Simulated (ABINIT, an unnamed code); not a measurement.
## BP (F-43m): response to strain, field and displacements

Aim: elastic and dielectric response of BP (F-43m).

Main program and level: ABINIT 10.8.3; DFT LDA, scalar-relativistic, plane waves, PseudoDojo norm-conserving pseudopotentials.

The experiments to compare with:

For BP, zinc blende (metal-flux-grown single crystal, 100 K), “Thermal expansion coefficients of high thermal conducting BAs and BP materials” (2019, arxiv:1906.04101) gives, by single-crystal XRD (Mo K-alpha): lattice constant a (cubic a at 100 K) 4.5383 ± 0.0008 Å.

“Boron phosphide under pressure: in situ study by Raman scattering and X-ray diffraction” (2015, arxiv:1505.05714) reports for BP, zinc blende, by Raman scattering, 514.5 nm, backscattering (synthetic BP; powder or crystal not specified, 300 K): Raman mode (TO at Gamma (T2), ambient spectrum) 794 cm⁻¹ [very weak band; the pressure fit in the same paper quotes about 797 cm-1].

### 1. The starting structure

Symmetry: F-43m, No. 216, cubic system. Conventional cell: a = 4.538 Å, b = 4.538 Å, c = 4.538 Å, α = 90.00°, β = 90.00°, γ = 90.00°. Nearest to B lie 4 P at 1.97 Å. Nearest to P lie 4 B at 1.97 Å. Farther neighbours are not listed.

### 2. A first look

A first run with smearing and empty bands tells whether the crystal has a gap, which decides between fixed occupations and smearing later on.

Contents of probe.abi:

```
# ground state
tolvrs 1.0d-08
prtden 1
prtwf 1

# basis, mesh and filling
ecut 42.0
ecutsm 3.0
ngkpt 6 6 6
nshiftk 1
shiftk 0.0 0.0 0.0
istwfk *1
occopt 7
tsmear 0.005
nband 9
nstep 100
diemac 9.0
prtebands 0
prtgsr 0
useylm 1

# cell and atoms
acell 6.063848758 6.063848758 6.063848758
rprim 
    -0.7071067812 0.0 0.7071067812
    0.0 0.7071067812 0.7071067812
    -0.7071067812 0.7071067812 0.0
ntypat 2
znucl 5 15
natom 2
typat 1 2
xred 
    0.0 0.0 0.0
    0.25 0.25 0.25
pp_dirpath "./pseudo"
pseudos "B.upf, P.upf"
```

The run is started by

```console
$ OMP_NUM_THREADS=1 mpirun -n 4 abinit probe.abi > probe.log
```

Numbers of over 12 decimals in the logs are rounded to 6 here.

probe.abo, the main output file:

```text
[banners, grids, parts of the stress and lines that vanish by symmetry left out]
- input  file    -> probe.abi
- output file    -> probe.abo
- root for input  files -> probei
[...]
Symmetries : space group F-4 3 m (#216); Bravais cF (face-center cubic)
[...]
mpw =        2085          nfft =       46656          nkpt =          16
[...]
== DATASET  1 ==================================================================
[...]
cutoff_energies: {ecut:  42.0, pawecutdg:  -1.0, }
[...]
ETOT  1  -9.910510    -9.911E+00 5.175E-02 1.621E+02
 ETOT  2  -9.937018    -2.651E-02 1.314E-03 4.481E+01
 ETOT  3  -9.944828    -7.810E-03 6.428E-03 3.008E-01
 ETOT  4  -9.944881    -5.297E-05 6.266E-04 1.007E-03
 ETOT  5  -9.944881    -6.681E-08 5.135E-04 2.524E-05
 ETOT  6  -9.944881    -2.794E-09 7.320E-05 5.211E-07
 ETOT  7  -9.944881    -6.975E-11 6.507E-05 1.242E-09
 At SCF step    7       vres2   =  1.24E-09 < tolvrs=  1.00E-08 =>converged.
[...]
sigma(1 1)=  1.84214825E-04  sigma(3 2)=  0.00000000E+00
  sigma(2 2)=  1.84214825E-04  sigma(3 1)=  0.00000000E+00
  sigma(3 3)=  1.84214825E-04  sigma(2 1)=  0.00000000E+00
[...]
convergence: {deltae: -6.975E-11, res2:  1.242E-09, residm:  6.507E-05, diffor: null, }
etotal    :  -9.94488121E+00
[...]
sigma(1 1)=  1.84214825E-04  sigma(3 2)=  0.00000000E+00
  sigma(2 2)=  1.84214825E-04  sigma(3 1)=  0.00000000E+00
  sigma(3 3)=  1.84214825E-04  sigma(2 1)=  0.00000000E+00
[...]
- sigma(1 1)=  5.41978727E+00  sigma(3 2)=  0.00000000E+00
- sigma(2 2)=  5.41978727E+00  sigma(3 1)=  0.00000000E+00
- sigma(3 3)=  5.41978727E+00  sigma(2 1)=  0.00000000E+00
[...]
fcart     -0.0000000000E+00 -0.0000000000E+00 -0.0000000000E+00
           strten      1.8421482521E-04  1.8421482521E-04  1.8421482521E-04
================================================================================

[key lines of the parts left out:]
pressure_GPa:  -5.4198E+00
```

Run time: 3 s. Hardware: 4 MPI ranks of Arm Neoverse V2, shared host; 12 s of CPU time.

This step gave:

- volume per atom: 11.68 Å³
- pressure: -5.420 GPa
- gap on the k-mesh: 1.315 eV

A gap of 1.3 eV opens on this mesh, so the crystal is taken as an insulator.

### 3. Relaxing the cell and atoms

The harmonic expansion needs vanishing forces, and a free crystal bears no stress, so cell and atoms are brought to rest. Stress is more sensitive to the basis than forces are: the last 3 Ha under the cutoff are smoothed with ecutsm.

Contents of relax.abi:

```
# relaxation
ionmov 2
optcell 2
dilatmx 1.08
ntime 40
tolmxf 1.0d-05
tolvrs 1.0d-14
prtwf 0
prtden 0
chksymtnons 0

# basis, mesh and filling
ecut 42.0
ecutsm 3.0
ngkpt 10 10 10
nshiftk 1
shiftk 0.0 0.0 0.0
istwfk *1
occopt 1
nband 4
nstep 100
diemac 9.0
prtebands 0
prtgsr 0
useylm 1

# cell and atoms
acell 6.063848758 6.063848758 6.063848758
rprim 
    -0.7071067812 0.0 0.7071067812
    0.0 0.7071067812 0.7071067812
    -0.7071067812 0.7071067812 0.0
ntypat 2
znucl 5 15
natom 2
typat 1 2
xred 
    0.0 0.0 0.0
    0.25 0.25 0.25
pp_dirpath "./pseudo"
pseudos "B.upf, P.upf"
```

The run is started by

```console
$ OMP_NUM_THREADS=1 mpirun -n 4 abinit relax.abi > relax.log
```

relax.abo, the main output file:

```text
[banners, grids, parts of the stress and lines that vanish by symmetry left out]
- input  file    -> relax.abi
- output file    -> relax.abo
- root for input  files -> relaxi
[...]
Symmetries : space group F-4 3 m (#216); Bravais cF (face-center cubic)
[...]
mpw =        2637          nfft =       64000          nkpt =          47
[...]
== DATASET  1 ==================================================================
[...]
cutoff_energies: {ecut:  42.0, pawecutdg:  -1.0, }
[...]
ETOT  1  -9.905255    -9.905E+00 1.132E-01 1.834E+02
 ETOT  2  -9.941615    -3.636E-02 9.403E-05 3.056E+01
 ETOT  3  -9.945392    -3.778E-03 7.180E-05 1.015E+00
 ETOT  4  -9.945514    -1.217E-04 1.770E-06 1.400E-03
 ETOT  5  -9.945514    -1.546E-07 2.005E-08 7.491E-06
[...]
At SCF step   10       vres2   =  3.58E-16 < tolvrs=  1.00E-14 =>converged.
[...]
sigma(1 1)=  1.88254978E-04  sigma(3 2)=  0.00000000E+00
  sigma(2 2)=  1.88254978E-04  sigma(3 1)=  0.00000000E+00
  sigma(3 3)=  1.88254978E-04  sigma(2 1)=  0.00000000E+00
[...]
convergence: {deltae:  3.855E-13, res2:  3.575E-16, residm:  4.202E-17, diffor: null, }
etotal    :  -9.94551423E+00
[...]
ETOT  1  -9.945781    -9.946E+00 4.448E-05 1.147E+00
[...]
At SCF step    9       vres2   =  1.05E-15 < tolvrs=  1.00E-14 =>converged.
[...]
sigma(1 1)=  9.65643038E-05  sigma(3 2)=  0.00000000E+00
  sigma(2 2)=  9.65643038E-05  sigma(3 1)=  0.00000000E+00
  sigma(3 3)=  9.65643038E-05  sigma(2 1)=  0.00000000E+00
[...]
convergence: {deltae: -4.210E-13, res2:  1.054E-15, residm:  4.082E-17, diffor: null, }
etotal    :  -9.94589418E+00
[...]
ETOT  1  -9.945902    -9.946E+00 9.381E-04 1.209E+00
[...]
At SCF step    9       vres2   =  7.27E-16 < tolvrs=  1.00E-14 =>converged.
[...]
sigma(1 1)= -3.62120259E-06  sigma(3 2)=  0.00000000E+00
  sigma(2 2)= -3.62120259E-06  sigma(3 1)=  0.00000000E+00
  sigma(3 3)= -3.62120259E-06  sigma(2 1)=  0.00000000E+00
[...]
convergence: {deltae:  8.171E-14, res2:  7.266E-16, residm:  2.880E-17, diffor: null, }
etotal    :  -9.94602018E+00
[...]
ETOT  1  -9.946020    -9.946E+00 4.627E-10 1.563E-03
[...]
ETOT  7  -9.946020     1.599E-13 1.252E-16 1.354E-14
 ETOT  8  -9.946020    -3.020E-14 9.563E-19 2.029E-17
 At SCF step    8       vres2   =  2.03E-17 < tolvrs=  1.00E-14 =>converged.
[...]
sigma(1 1)=  6.35829838E-08  sigma(3 2)=  0.00000000E+00
  sigma(2 2)=  6.35829838E-08  sigma(3 1)=  0.00000000E+00
  sigma(3 3)=  6.35829838E-08  sigma(2 1)=  0.00000000E+00
[...]
convergence: {deltae: -3.020E-14, res2:  2.029E-17, residm:  9.563E-19, diffor: null, }
etotal    :  -9.94602035E+00
[...]
At Broyd/MD step   4, gradients are converged :
[...]
sigma(1 1)=  6.35829838E-08  sigma(3 2)=  0.00000000E+00
  sigma(2 2)=  6.35829838E-08  sigma(3 1)=  0.00000000E+00
  sigma(3 3)=  6.35829838E-08  sigma(2 1)=  0.00000000E+00
[...]
- sigma(1 1)=  1.87067597E-03  sigma(3 2)=  0.00000000E+00
- sigma(2 2)=  1.87067597E-03  sigma(3 1)=  0.00000000E+00
- sigma(3 3)=  1.87067597E-03  sigma(2 1)=  0.00000000E+00
[...]
fcart     -0.0000000000E+00 -0.0000000000E+00 -0.0000000000E+00
           strten      6.3582983806E-08  6.3582983806E-08  6.3582983806E-08
================================================================================

[key lines of the parts left out:]
pressure_GPa:  -1.8707E-03
Total energy (etotal) [Ha]= -9.94602034878249E+00
```

It took 14 s on 4 MPI ranks.

The steps of the relaxation:

| step | energy less that of the first step (eV) | largest force (eV/Å) | volume (Å³) |
| --- | --- | --- | --- |
| 1 | 0.0000 | 0.0000 | 23.36 |
| 2 | -0.0103 | 0.0000 | 22.97 |
| 3 | -0.0138 | 0.0000 | 22.57 |
| 4 | -0.0138 | 0.0000 | 22.59 |

| conventional cell, symmetrised | before | after | change |
| --- | --- | --- | --- |
| a (Å) | 4.538 | 4.487 | -1.1 % |
| b (Å) | 4.538 | 4.487 | -1.1 % |
| c (Å) | 4.538 | 4.487 | -1.1 % |
| volume (Å³/atom) | 11.68 | 11.29 | -3.3 % |

The relaxed structure:

```cif
data_structure
_symmetry_space_group_name_H-M 'P 1'
_symmetry_Int_Tables_number 1
_cell_length_a 3.1729
_cell_length_b 3.1729
_cell_length_c 3.1729
_cell_angle_alpha 60.000
_cell_angle_beta 60.000
_cell_angle_gamma 60.000
_cell_volume 22.59
loop_
_atom_site_label
_atom_site_type_symbol
_atom_site_fract_x
_atom_site_fract_y
_atom_site_fract_z
_atom_site_occupancy
B1 B 0.00000 0.00000 0.00000 1
P2 P 0.25000 0.25000 0.25000 1
```

Numbers from this step:

| Quantity | Value |
| --- | --- |
| volume per atom | 11.29 Å³ |
| pressure | -0.001871 GPa |

The volume changes by -3.3 % in this run and stands -3.3 % from the first cell.

### 4. Ground state

First-order wavefunctions inherit every error of the ground state, hence the very tight tolvrs. The mesh is shifted off Γ, since shifted meshes converge sums over the zone faster. ecutsm smooths the kinetic energy at the cutoff, which the strain response needs since the basis changes with the cell.

Contents of gs.abi:

```
# ground state
tolvrs 1.0d-16
prtden 1
prtwf 1

# basis, mesh and filling
ecut 42.0
ecutsm 3.0
ngkpt 8 8 8
nshiftk 4
shiftk 
    0.5 0.5 0.5
    0.5 0.0 0.0
    0.0 0.5 0.0
    0.0 0.0 0.5
istwfk *1
occopt 1
nband 4
nstep 100
diemac 9.0
prtebands 0
prtgsr 0
useylm 1

# cell and atoms
acell 5.995999681 5.995999681 5.995999681
rprim 
    -0.7071067812 0.0 0.7071067812
    0.0 0.7071067812 0.7071067812
    -0.7071067812 0.7071067812 0.0
ntypat 2
znucl 5 15
natom 2
typat 1 2
xred 
    0.0 0.0 0.0
    0.25 0.25 0.25
pp_dirpath "./pseudo"
pseudos "B.upf, P.upf"
```

The run is started by

```console
$ OMP_NUM_THREADS=1 mpirun -n 4 abinit gs.abi > gs.log
```

gs.abo, the main output file:

```text
[banners, grids, parts of the stress and lines that vanish by symmetry left out]
- input  file    -> gs.abi
- output file    -> gs.abo
- root for input  files -> gsi
[...]
Symmetries : space group F-4 3 m (#216); Bravais cF (face-center cubic)
[...]
mpw =        1998          nfft =       46656          nkpt =          60
[...]
== DATASET  1 ==================================================================
[...]
cutoff_energies: {ecut:  42.0, pawecutdg:  -1.0, }
[...]
ETOT  1  -9.918856    -9.919E+00 7.797E-02 1.576E+02
 ETOT  2  -9.941025    -2.217E-02 1.167E-05 2.932E+01
 ETOT  3  -9.945937    -4.912E-03 6.879E-05 5.923E-01
 ETOT  4  -9.946032    -9.516E-05 1.094E-06 1.217E-03
 ETOT  5  -9.946033    -1.458E-07 2.446E-08 1.411E-05
[...]
ETOT 10  -9.946033     9.770E-14 3.866E-17 2.293E-16
 ETOT 11  -9.946033    -1.172E-13 6.652E-19 2.235E-18
 At SCF step   11       vres2   =  2.23E-18 < tolvrs=  1.00E-16 =>converged.
[...]
sigma(1 1)=  1.75593471E-07  sigma(3 2)=  0.00000000E+00
  sigma(2 2)=  1.75593471E-07  sigma(3 1)=  0.00000000E+00
  sigma(3 3)=  1.75593471E-07  sigma(2 1)=  0.00000000E+00
[...]
convergence: {deltae: -1.172E-13, res2:  2.235E-18, residm:  6.652E-19, diffor: null, }
etotal    :  -9.94603255E+00
[...]
sigma(1 1)=  1.75593471E-07  sigma(3 2)=  0.00000000E+00
  sigma(2 2)=  1.75593471E-07  sigma(3 1)=  0.00000000E+00
  sigma(3 3)=  1.75593471E-07  sigma(2 1)=  0.00000000E+00
[...]
- sigma(1 1)=  5.16613827E-03  sigma(3 2)=  0.00000000E+00
- sigma(2 2)=  5.16613827E-03  sigma(3 1)=  0.00000000E+00
- sigma(3 3)=  5.16613827E-03  sigma(2 1)=  0.00000000E+00
[...]
fcart     -0.0000000000E+00 -0.0000000000E+00 -0.0000000000E+00
           strten      1.7559347072E-07  1.7559347072E-07  1.7559347072E-07
================================================================================

[key lines of the parts left out:]
pressure_GPa:  -5.1661E-03
```

Wall time 4.8 s (4 MPI ranks).

Numbers from this step:

```yaml
pressure: -0.005166 GPa
```

The cell stands at -0.0052 GPa, close enough for phonons.

### 5. Empty bands

Empty bands on the ground state's density check that the gap assumed so far is there in this cell.

Contents of gap.abi:

```
# empty bands on the ground state's density
iscf -2
getden_filepath "gso_DEN"
tolwfr 1.0d-12
nbdbuf 2
prtwf 0

# basis, mesh and filling
ecut 42.0
ecutsm 3.0
ngkpt 12 12 12
nshiftk 1
shiftk 0.0 0.0 0.0
istwfk *1
occopt 1
nband 8
nstep 100
diemac 9.0
prtebands 0
prtgsr 0
useylm 1

# cell and atoms
acell 5.995999681 5.995999681 5.995999681
rprim 
    -0.7071067812 0.0 0.7071067812
    0.0 0.7071067812 0.7071067812
    -0.7071067812 0.7071067812 0.0
ntypat 2
znucl 5 15
natom 2
typat 1 2
xred 
    0.0 0.0 0.0
    0.25 0.25 0.25
pp_dirpath "./pseudo"
pseudos "B.upf, P.upf"
```

The run is started by

```console
$ OMP_NUM_THREADS=1 mpirun -n 4 abinit gap.abi > gap.log
```

gap.abo, the main output file:

```text
[banners, grids, parts of the stress and lines that vanish by symmetry left out]
- input  file    -> gap.abi
- output file    -> gap.abo
- root for input  files -> gapi
[...]
Symmetries : space group F-4 3 m (#216); Bravais cF (face-center cubic)
[...]
mpw =        2006          nfft =       46656          nkpt =          72
[...]
== DATASET  1 ==================================================================
[...]
cutoff_energies: {ecut:  42.0, pawecutdg:  -1.0, }
[...]
-outvars: echo values of variables after computation
            acell      5.9959996810E+00  5.9959996810E+00  5.9959996810E+00 Bohr
================================================================================
```

Elapsed: 4.9 s, on 4 MPI ranks.

Read from the output:

```yaml
gap_on_the_k_mesh: 1.158 eV
```

In this cell the gap on the mesh is 1.2 eV, indirect (smallest direct 3.4 eV), so fixed occupations hold.

[end of part 1 of 4]

[Host names and launcher messages were left out of these logs when they were recorded.]

[Logs are printed without paths, hosts, clocks, repeated set-up lines and the standing remarks that a program may print on its own settings, such as how far it seeks lower states.]

[Hosts, paths, dates, database ids (printed as entryN), source tags and the programs' standing remarks are cut or masked in the printed files.]
